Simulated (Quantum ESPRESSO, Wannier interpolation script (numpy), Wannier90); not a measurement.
# Strain and the Hall conductivities of TaN, part 2 of 2

Aim: follow the Hall conductivities of TaN as the cell is strained.

Quantum ESPRESSO and Wannier90; PBE, plane waves, spinors with spin–orbit coupling; Wannier interpolation.

So far. Step 2 (Self-consistent run, Quantum ESPRESSO): The run, held to time reversal, converged; its Fermi energy lies at 22.26 eV on this program's zero. Step 7 (The state with spin–orbit coupling, Quantum ESPRESSO): The run, held to time reversal, converged; its Fermi energy lies at 22.22 eV on this program's zero.

## (8) Wannier90

Level of this step: PBE plane-wave DFT on spinors with spin-orbit coupling, PseudoDojo norm-conserving fully relativistic potentials; Wannier functions (Wannier90).

Wannier90 is run for this member, with no localisation steps.

w.win reads:

```
num_wann = 20
num_bands = 32
exclude_bands = 1-8
dis_win_max = 45.51
dis_froz_max = 25.22
dis_num_iter = 40
dis_conv_tol = 1e-7
dis_mix_ratio = 0.8
num_iter = 0
conv_tol = 1e-6
conv_window = 4
num_print_cycles = 50
guiding_centres = true
spinors = true
spn_formatted = true
write_u_matrices = true
begin projections
f=0.500000,0.500000,0.500000:s;d
f=0.000000,0.000000,0.000000:s;p
end projections
begin unit_cell_cart
ang
 0.00000000 2.22393256 2.09184000
 2.22393256 0.00000000 2.09184000
 2.22393256 2.22393256 0.00000000
end unit_cell_cart
begin atoms_frac
Ta 0.50000000 0.50000000 0.50000000
N 0.00000000 0.00000000 0.00000000
end atoms_frac
mp_grid = 5 5 5
begin kpoints
 0.0000000000 0.0000000000 0.0000000000
 0.0000000000 0.0000000000 0.2000000000
 0.0000000000 0.0000000000 0.4000000000
 ... (the rest of the uniform mesh)
end kpoints
```

Launch:

```
> OMP_NUM_THREADS=1 mpirun -n 4 wannier90.x w > wannier90.out
```

What it wrote:

```text
[excerpt: banners, tables of k-points and intermediate centres left out]
                                    SYSTEM
                                    ------
                              Lattice Vectors (Ang)
                    a_1     0.000000   2.223933   2.091840
                    a_2     2.223933   0.000000   2.091840
                    a_3     2.223933   2.223933   0.000000
                   Unit Cell Volume:      20.69196  (Ang^3)
                        Reciprocal-Space Vectors (Ang^-1)
                    b_1    -1.412629   1.412629   1.501832
[...]
 All done: wannier90 exiting
```

Read from the output:

```
gauge-invariant spread : 20.67 Å²
diagonal spread        : 0.001224 Å²
off-diagonal spread    : 3.915 Å²
total spread           : 24.59 Å²
```

Interpolated by postw90 (geninterp) along a path through the zone, the model misses the run's bands near the Fermi energy by 70 meV r.m.s. (307 meV at most).

## (9) Berry-phase sums

The same sums are made on Wannier90's model.

berry.in reads:

```
seed = w
model = wannier90
reduce_mesh = true
fermi_energy = 22.22025
temperature = 300
threads = 4
electrons = 10
meshes = 30 30 30  65 65 65  100 100 100
outer_window = 2.92 45.51
frozen_window = 2.92 25.22
broadening = 0.05
```

Launch:

```
> python berry.py berry.in
```

What it wrote:

```text
Wannier interpolation of Berry-phase quantities

 bands 32, functions 20, k-points 125 (5 5 5), neighbours 12
 states in the outer window: 22 to 30; frozen: 12 to 20
 subspace: Omega_I = 20.6712 A^2 [...]; least singular value of the projections 2.13e-01; [...]; share on the trial orbitals 0.9786
 total spread 24.5879 A^2
   n      centre (A)                     spread (A^2)
   1    2.2239    2.2239    2.0918     2.4917
   2    2.2239    2.2239    2.0918     2.4917
   3    2.2239    2.2239    2.0918     1.0120
   4    2.2239    2.2239    2.0918     1.0120
   5    2.2239    2.2239    2.0918     1.5486
   6    2.2239    2.2239    2.0918     1.5486
[...]
sums are averaged over 32 operations of the point group (16 with time reversal)
 Fermi level of the model for 10 electrons at 300 K: 22.2364 eV (+16 meV from the typed one)
 model ready after 4 s

 anomalous Hall conductivity at the Fermi level (S/cm)
   mesh            T = 0: yz          zx          xy    |  T: yz          zx          xy       seconds   points summed
   30   30   30          0.0         0.0         0.0  |         0.0         0.0         0.0       5.7     27000
   65   65   65          0.0         0.0         0.0  |         0.0         0.0         0.0       5.2     24500
  100  100  100          0.0         0.0         0.0  |         0.0         0.0         0.0      16.7     80125
 mesh 30 30 30: spin Hall z:xy x:yz y:zx    -547.6    -312.7    -286.5; orbital     415.8     909.8     -95.3; Nernst   0.000   0.000   0.000
 mesh 65 65 65: spin Hall z:xy x:yz y:zx    -539.0    -301.2    -279.2; orbital     416.5     914.6     -97.3; Nernst   0.000   0.000   0.000
 mesh 100 100 100: spin Hall z:xy x:yz y:zx    -540.2    -302.2    -278.8; orbital     431.4     913.0    -113.8; Nernst   0.000   0.000   0.000
 largest part removed by the averaging on the shifted mesh 30 30 30 (noise of model and mesh): ahc 0, shc 21, ohc 58

 at the Fermi level, T = 300 K: states below 9.999, density of states 0.781 /eV a cell
[...]
plasma energies xx yy zz (eV):   10.314   10.314   11.803
[...]
spin Hall conductivity ((hbar/e) S/cm); rows current, columns field
   x         0.0        0.0        0.0
             0.0        0.0     -302.2
             0.0      278.8        0.0
   y         0.0        0.0      302.2
             0.0        0.0        0.0
          -278.8        0.0        0.0
   z         0.0     -540.2        0.0
           540.2        0.0        0.0
             0.0        0.0        0.0
 orbital (atom-centred) Hall conductivity ((hbar/e) S/cm); rows current, columns field
   x         0.0        0.0        0.0
             0.0        0.0      913.0
             0.0      113.8        0.0
   y         0.0        0.0     -913.0
             0.0        0.0        0.0
          -113.8        0.0        0.0
   z         0.0      431.4        0.0
          -431.4        0.0        0.0
             0.0        0.0        0.0
[...]
done after 31 s
```

It took 32 s on 4 threads; peak memory 0.23 GiB.

The model misses the run's bands near the Fermi energy by more than 50 meV r.m.s. or 400 meV, so its sums are not taken as properties.

This step gave:

```
least singular value of the projections            : 0.2130
miss along the path near the Fermi energy, r.m.s.  : 0.07 eV
miss along the path near the Fermi energy, largest : 0.3074 eV
```

## (10) Outcome

```
comparison : none obtained
```

**Reading.** Fewer than two runs gave values that stand (unstrained: the model missed its limits, axial strain -0.040: the model missed its limits, axial strain -0.030: the model missed its limits, axial strain -0.020: the model missed its limits, axial strain -0.010: the model missed its limits, axial strain +0.010: the model missed its limits, axial strain +0.020: the model missed its limits, axial strain +0.030: the model missed its limits and axial strain +0.040: the model missed its limits), so the series gives no comparison.

[Logs and program files are shortened in this print: banners, set-up blocks, solver, clock and traceback lines can be left out without a mark of their own.]

[Logs are printed without paths, hosts, clocks, repeated set-up lines and the standing remarks that a program may print on its own settings, such as how far it seeks lower states.]

[Hosts, paths, dates, database ids (printed as entryN), source tags and the programs' standing remarks are cut or masked in the printed files.]

[Where a cell is said to come from a database of computed structures, the database is the Materials Project.]

[Lattice constants of own cells that a recipe calls measured were typed without a cited source.]

[This study's Quantum ESPRESSO runs used version 7.5.]
